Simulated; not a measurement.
## Formation energy and levels of the complex As_O-Ir_Al in Al2O3 (R-3c)

Aim: at which Fermi levels does As_O-Ir_Al in Al2O3 (R-3c) change its charge? The model is a cell of 80 host atoms with 1 O and 1 Al taken out and 1 As and 1 Ir put in.

Main program and level: unnamed code; place-levels on PBEsol runs: charge-transition levels and formation energies with image-charge correction and potential alignment at the atomic sites; PAW set soft_1.

The experiments to compare with:

“Multi-petahertz electron interference in Cr:Al2O3 solid-state material” (2018, pmc:5906618) quotes from earlier work for Al2O3, alpha (corundum) (high-purity reference sample): band gap (optical band gap of host from absorption) 8.7 eV [literature value quoted for a high-purity sample; optical absorption edge, temperature …].

Report form: the programs' logs are mostly left out.

## 1. The structure

The cell holds 80 atoms: 31 Al, 1 Ir, 47 O and 1 As. Cell: a = 10.278 Å, b = 10.278 Å, c = 10.278 Å, α = 55.3°, β = 55.3°, γ = 55.3°. It derives from Al2O3 (space group R-3c). Nearest the centre at fractional (0.526, 0.352, 0.449): Ir2 at 0.93 Å, As49 at 0.93 Å, O18 at 2.13 Å, O47 at 2.19 Å, Al53 at 2.24 Å, O20 at 2.24 Å, O26 at 2.24 Å, Al41 at 2.47 Å.

Screening for the image-charge correction: ε∞ = (3.29, 3.29, 3.26), ε0 = (9.66, 9.66, 11.75), from a response run on this crystal (DFPT, PBEsol) at that run's own cell.

The cell's shortest repeat is 9.5 Å.

## 2. Charge states

Levels follow from differences of total energies between charge states, each relaxed by itself.

Each atom starts 0.05 Å or so off its site in a random direction. Forces are taken at one point at (¼, ¼, ¼). The cell holds 1 electron more than the neutral one, with a uniform background that keeps it neutral on the whole.

The sampling was tested on the host first: at the k-points planned (1x1x1 shifted 0.25 0.25 0.25) its energy lies 0.004 eV an atom from the dense-mesh value, under the bound of 0.02 eV set for this test; that bounds the host's error, not the defect's.

One state's input; the others differ in charge, spin, start and seed, and in occupations where the table says so.

Contents of qm1.relax/input.yaml:

```yaml
crystal:
  lattice:
    - [4.77330533, 2.75586912, 8.67524507]
    - [-4.77330533, 2.75586912, 8.67524507]
    - [0.0, -5.51173823, 8.67524507]
  atoms:
    - { symbol: Al, position: [0.3239766, 0.3239766, 0.3239766] }
    - { symbol: Ir, position: [0.4260234, 0.4260234, 0.4260234] }
[... 8 atom lines left out ...]
    - { symbol: Al, position: [0.3239766, 0.3239766, 0.8239766] }
[... 4 atom lines left out ...]
    - { symbol: O, position: [0.47208415, 0.125, 0.77791585] }
[... 1 atom line left out ...]
    - { symbol: O, position: [0.375, 0.22208415, 0.52791585] }
[... 1 atom line left out ...]
    - { symbol: O, position: [0.27791585, 0.47208415, 0.625] }
[... 4 atom lines left out ...]
    - { symbol: O, position: [0.22208415, 0.52791585, 0.375] }
    - { symbol: O, position: [0.47208415, 0.625, 0.27791585] }
[... 14 atom lines left out ...]
    - { symbol: Al, position: [0.8239766, 0.3239766, 0.3239766] }
[... 2 atom lines left out ...]
    - { symbol: Al, position: [0.6760234, 0.1760234, 0.1760234] }
    - { symbol: O, position: [0.72208415, 0.02791585, 0.375] }
[... 1 atom line left out ...]
    - { symbol: O, position: [0.52791585, 0.375, 0.22208415] }
[... 1 atom line left out ...]
    - { symbol: As, position: [0.625, 0.27791585, 0.47208415] }
    - { symbol: O, position: [0.77791585, 0.47208415, 0.125] }
[... 2 atom lines left out ...]
    - { symbol: Al, position: [0.5739766, 0.0739766, 0.5739766] }
    - { symbol: Al, position: [0.6760234, 0.1760234, 0.6760234] }
[... 2 atom lines left out ...]
    - { symbol: O, position: [0.52791585, 0.375, 0.72208415] }
[... 5 atom lines left out ...]
    - { symbol: Al, position: [0.5739766, 0.5739766, 0.0739766] }
[... 1 atom line left out ...]
    - { symbol: O, position: [0.72208415, 0.52791585, 0.375] }
[... 14 atom lines left out ...]
    - { symbol: O, position: [0.77791585, 0.97208415, 0.625] }
  host:
    repeats: [2, 2, 2]
    atoms:
      - { symbol: Al, position: [0.6479532, 0.6479532, 0.6479532] }
      - { symbol: Al, position: [0.8520468, 0.8520468, 0.8520468] }
      # ... 8 more atoms of the perfect host
total_charge: -1
basis:
  ecutwfc: 420
  xc_grid: 2
hamiltonian:
  xc: pbesol
  pseudopotentials: { kind: paw, paw: { folder: soft_1 }, xc_functional: pbe }
kpoints:
  mp_grid: { grid: [1, 1, 1], shift: [0.25, 0.25, 0.25] }
scf:
  occupations: { method: fixed }
  max_iter: 60
output:
  forces: true
  charged_corrections:
    epsilon: [3.29, 3.29, 3.26]
    static_epsilon: [9.66, 9.66, 11.75]
    defect_position: [0.525512, 0.35197, 0.449054]
relax:
  f_tol: 0.02
  max_steps: 80
  random_displacement: { amplitude: 0.05, seed: 9813 }
checkpoint:
  write: "../qm1.relax.run"
  compress: false
  write_wavefunctions: true
  write_every: 100000
```

Launch:

```console
$ dft run input.yaml --threads 4 --pin off --max-ram 7536MiB --backend cpu --events-out ev --progress --plain --runs-dir out
```

Defect states can disperse in a cell of this size, so the energy is taken again at a 2×2×2 shifted mesh, on the relaxed structure.

The run of this state that the levels use, under PBEsol:

Contents of qm1.point/input.yaml:

```yaml
crystal:
  checkpoint: "../qm1.relax.run"
  host: checkpoint
total_charge: -1
basis:
  ecutwfc: 420
  xc_grid: 2
hamiltonian:
  xc: pbesol
  pseudopotentials: { kind: paw, paw: { folder: soft_1 }, xc_functional: pbe }
kpoints:
  mp_grid: { grid: [2, 2, 2], shift: [0.5, 0.5, 0.5] }
scf:
  occupations: { method: fermi_dirac, width: 0.01 }
  max_iter: 60
output:
  forces: true
  eigenvalues: true
  charged_corrections:
    epsilon: [3.29, 3.29, 3.26]
    static_epsilon: [9.66, 9.66, 11.75]
    defect_position: [0.525512, 0.35197, 0.449054]
  eigenstates: { localisation: true }
  populations: true
  band_densities: [{ bands: [v1, v1] }, { bands: [c1, c1] }]
  write_density: true
  write_potential: true
  volumetric_format: npy
  elf: true
checkpoint:
  read: "../qm1.relax.run"
  write: "../qm1.point.run"
  compress: false
  write_wavefunctions: false
  write_every: 100000
```

Relaxations under PBEsol at one point at (¼, ¼, ¼); times on 4 threads of Arm Neoverse V2, shared host:

| charge | moment (μB) | occupations | outcome | steps | largest displacement against the far atoms (Å) | time |
| --- | --- | --- | --- | --- | --- | --- |
| −1 | 0 | fixed | converged | 8 | 0.45 | 57 s |
| 0 | 1 | fixed | converged | 10 | 0.53 | 2.4 min |
| +1 | 0 | fixed | converged | 16 | 1.03 | 1.9 min |

Single points under PBEsol at a 2×2×2 shifted mesh; times on 4 threads of Arm Neoverse V2, shared host:

| charge | moment (μB) | occupations | outcome | time |
| --- | --- | --- | --- | --- |
| −1 | 0 | fermi-dirac | converged | 60 s |
| 0 | 1 | fermi-dirac | converged | 1.9 min |
| +1 | 0 | fermi-dirac | converged | 56 s |

Distances (Å) from the ideal centre to the nearest atoms after relaxation with PBEsol:

| charge | moment (μB) | 1. | 2. | 3. | 4. | 5. | 6. |
| --- | --- | --- | --- | --- | --- | --- | --- |
| −1 | 0 | As 0.96 | Ir 1.23 | O 2.27 | O 2.37 | Al 2.37 | O 2.38 |
| 0 | 1 | As 0.99 | Ir 1.18 | O 2.26 | Al 2.36 | O 2.36 | O 2.37 |
| +1 | 0 | Ir 1.02 | As 1.26 | O 2.22 | Al 2.30 | O 2.33 | O 2.36 |

## 3. Placing the levels, PBEsol

A charged cell interacts with its images and the background, and its potential has another zero than the host's. place-levels removes the first by a point-charge model, screened by the static dielectric constant since the ions have relaxed around the charge, and the second by comparing potentials at atoms far from the defect.

The host is a run of the defect-free crystal in the same cutoffs, grids and k-points, so that basis and sampling errors cancel in part in the differences. The host is run in a cell of 10 atoms on a matching mesh. Its band edges are searched through the zone by a band path, so the gap is smaller than, or equal to, that on the mesh. Chemical potentials are energies per atom of O (O2 molecule), As (grey arsenic (A7)), Al (fcc) and Ir (fcc), run with the same functional and cutoff.

Contents of levels.point.yaml:

```yaml
host:
  run: host.point.run
states: [qm1.point.run, q0_M1.point.run, qp1.point.run]
geometry_from:
  qm1.point.run: qm1.relax.run
  q0_M1.point.run: q0_M1.relax.run
  qp1.point.run: qp1.relax.run
  host.point.run: host.relax.run
chemical_potentials:
  O:
    energy: -558.291301
    dataset: <sha256 of the dataset>
  As:
    energy: -4813.029612
    dataset: "<sha256 of the dataset>"
  Al:
    energy: -524.554572
    dataset: <sha256 of the dataset>
  Ir:
    energy: -11800.445807
    dataset: <sha256 of the dataset>
epsilon: [3.29, 3.29, 3.26]
static_epsilon: [9.66, 9.66, 11.75]
vertical:
  - { from: qm1.point.run, to: qm1.point_neutral.run }
  - { from: qp1.point.run, to: qp1.point_neutral.run }
```

Launch:

```console
$ dft place-levels levels.point.yaml -- --threads 4 --pin off --max-ram 7536MiB
```

The job ended after 0.28 s (4 threads of Arm Neoverse V2, shared host).

Levels between the charges placed, in eV above the valence top:

|  | gap (eV) | (+1/0) | (0/−1) |
| --- | --- | --- | --- |
| PBEsol | 6.04 | 3.57 | 3.80 |

Corrections by state:

| charge | moment (μB) | image terms and alignment (eV) | band filling (eV) | ε used | over the lowest of its charge, as the program ranks them, band filling apart (eV) |
| --- | --- | --- | --- | --- | --- |
| +1 | 0.0 | 0.811 | - | principal values (9.66, 9.66, 11.75) | 0.000 |
| 0 | 1.0 | 0.000 | - | - | 0.000 |
| −1 | 0.0 | -0.411 | - | principal values (9.66, 9.66, 11.75) | 0.000 |

The charged structures listed were also run neutral, and place-levels reads from each pair, by the potential or the spins, how wide the charge is by which they differ; that can be the carrier of either run.

| charge | rms radius (Å) | spread where it is widest against the cell (Å) | wide from (Å) | reading |
| --- | --- | --- | --- | --- |
| +1 | 2.1 | 1.47 | 1.36 | wide |
| −1 | 2.0 | 1.32 | 1.36 | narrow |

The neutral runs of these pairs need not share the spin of the lowest neutral state, and very wide values only mean spread over the cell.

From the program's caveats on the states, each cut to its opening words:

- charge +1: it parts from the run at its places by a charge that spreads by about 1.5 Å along one vector (1.4 Å or more is wide), by its potential at epsilon [3.29, 3.29, [...]
- charge +1: its displacements don't fall off away from the defect: farther atoms stand 0.057 Å off the host's places
- charge 0 (1 μB): its displacements don't fall off away from the defect: farther atoms stand 0.038 Å off the host's places
- charge −1: its displacements don't fall off away from the defect: farther atoms stand 0.04 Å off the host's places

The host's formation energy from the elements is -3.093 eV per atom; it sets how far the chemical potentials can move.

Limit set by the element alone; other compounds of these elements are not counted. Chemical potentials from the elements' reference states: Al 0.00 eV, O -5.15 eV, As 0.00 eV, Ir 0.00 eV. Formation energies (Al-rich), with the Fermi level at the valence top and at the conduction bottom (gap 6.04 eV):

| charge | at valence top (eV) | at conduction bottom (eV) | correction included (eV) |
| --- | --- | --- | --- |
| +1 | 9.30 | 15.34 | 0.81 |
| 0 | 12.88 | 12.88 | 0.00 |
| −1 | 16.68 | 10.64 | -0.41 |

| Fermi level (eV) | lowest formation energy (eV) |
| --- | --- |
| 0.00 | 9.30 |
| 0.55 | 9.85 |
| 1.10 | 10.40 |
| 1.65 | 10.95 |
| 2.19 | 11.50 |
| 2.74 | 12.05 |
| 3.30 | 12.60 |
| 3.84 | 12.84 |
| 4.39 | 12.29 |
| 4.94 | 11.74 |
| 5.49 | 11.19 |
| 6.04 | 10.64 |

Limit set by the element alone; other compounds of these elements are not counted. Chemical potentials from the elements' reference states: O 0.00 eV, Al -7.73 eV, As 0.00 eV, Ir 0.00 eV. Formation energy by charge state (O-rich; gap 6.04 eV):

| charge | at valence top (eV) | at conduction bottom (eV) | correction included (eV) |
| --- | --- | --- | --- |
| +1 | 6.73 | 12.76 | 0.81 |
| 0 | 10.30 | 10.30 | 0.00 |
| −1 | 14.10 | 8.06 | -0.41 |

(Fermi level (eV), lowest formation energy (eV)): (0.00, 6.73), (0.55, 7.27), (1.10, 7.82), (1.65, 8.37), (2.19, 8.92), (2.74, 9.47), (3.30, 10.02), (3.84, 10.26), (4.39, 9.71), (4.94, 9.16), (5.49, 8.61), (6.04, 8.06)

## 4. The same at the relaxations' own k-points

The relaxations' own energies give the levels at their sampling, for comparison.

Contents of levels.relax_mesh.yaml:

```yaml
host:
  run: host.relax.run
states: [qm1.relax.run, q0_M1.relax.run, qp1.relax.run]
chemical_potentials:
  O:
    energy: -558.291301
    dataset: <sha256 of the dataset>
  As:
    energy: -4813.029612
    dataset: "<sha256 of the dataset>"
  Al:
    energy: -524.554572
    dataset: <sha256 of the dataset>
  Ir:
    energy: -11800.445807
    dataset: <sha256 of the dataset>
```

Launch:

```console
$ dft place-levels levels.relax_mesh.yaml -- --threads 4 --pin off --max-ram 7536MiB
```

It took 0.09 s on 4 threads.

Levels between neighbouring charges, in eV above the valence top:

|  | gap (eV) | (+1/0) | (0/−1) |
| --- | --- | --- | --- |
| one point at (¼, ¼, ¼) | 6.04 | 3.59 | 3.80 |
| a 2×2×2 shifted mesh | 6.04 | 3.57 | 3.80 |

Going from one point at (¼, ¼, ¼) to a 2×2×2 shifted mesh moves the levels that carry no band-filling term by up to 0.01 eV and formation energies against the elements by up to 0.04 eV.

## 5. Summary of results

| Item | Value |
| --- | --- |
| gap of the host | 6.04 eV (PBEsol) |
| level (plus 1/0) | 3.57 eV above the valence top |
| level (0/minus 1) | 3.80 eV above the valence top |
| lowest of the charges placed, just above the valence top (0.02 eV) | +1 |
| lowest of the charges placed, just below the conduction bottom (0.02 eV) | −1 |
| lowest formation energy at mid-gap of the charges run, Al-rich | 12.32 eV |
| lowest formation energy at mid-gap of the charges run, O-rich | 9.75 eV |

Of the charges placed (−1, 0 and +1), the lowest changes at 3.57 eV (+1/0) and 3.80 eV (0/−1) above the valence top, in a gap of 6.04 eV. Charges above +1 and below −1 were not placed, so these runs say nothing of levels that involve them. States placed: +1 at 0 μB; 0 at 1 μB; −1 at 0 μB. Other spin states or structures, where not listed, weren't placed. As and Ir is taken at its element; compounds, which aren't counted here, bound the chemical potentials and would shift these formation energies. Going from one point at (¼, ¼, ¼) to a 2×2×2 shifted mesh moves the levels that carry no band-filling term by up to 0.01 eV and formation energies against the elements by up to 0.04 eV. Keep in mind: PBEsol makes the gap too small and tends to spread out bound carriers; where a gas molecule sets a chemical potential or the host's formation energy, its binding is uncorrected; spin–orbit coupling, which can matter with heavy atoms, is left out.

Comparison with the measured values:

| quantity | measured | PBEsol |
| --- | --- | --- |
| band gap (least gap of the host; the measured gap is an optical one, which needn't be the least gap) (eV) | 8.7 | 6.04 (-2.66 eV) |

Measured values from pmc:5906618 (2018).

Verdict: The band gap is off by -2.66 eV: a clear miss. Local and semilocal functionals usually give gaps below the measured ones. An optical gap can lie under the band gap by the exciton's binding. Zero-point and thermal motion shift the measured gap.

[Logs are printed without paths, hosts, clocks, repeated set-up lines and the standing remarks that a program may print on its own settings, such as how far it seeks lower states.]

[Hosts, paths, dates, database ids (printed as entryN), source tags and the programs' standing remarks are cut or masked in the printed files.]

[Where a table of states has a column of steps, it counts the stored structures, which are thinned; the runs took as many ionic steps or more.]

[A defect's name tells the site on which it was built; relaxed atoms can leave that site.]

[For some hosts the program warned that the k-mesh of the response run may be too coarse for force constants and the static dielectric constant; such warnings are not shown here.]
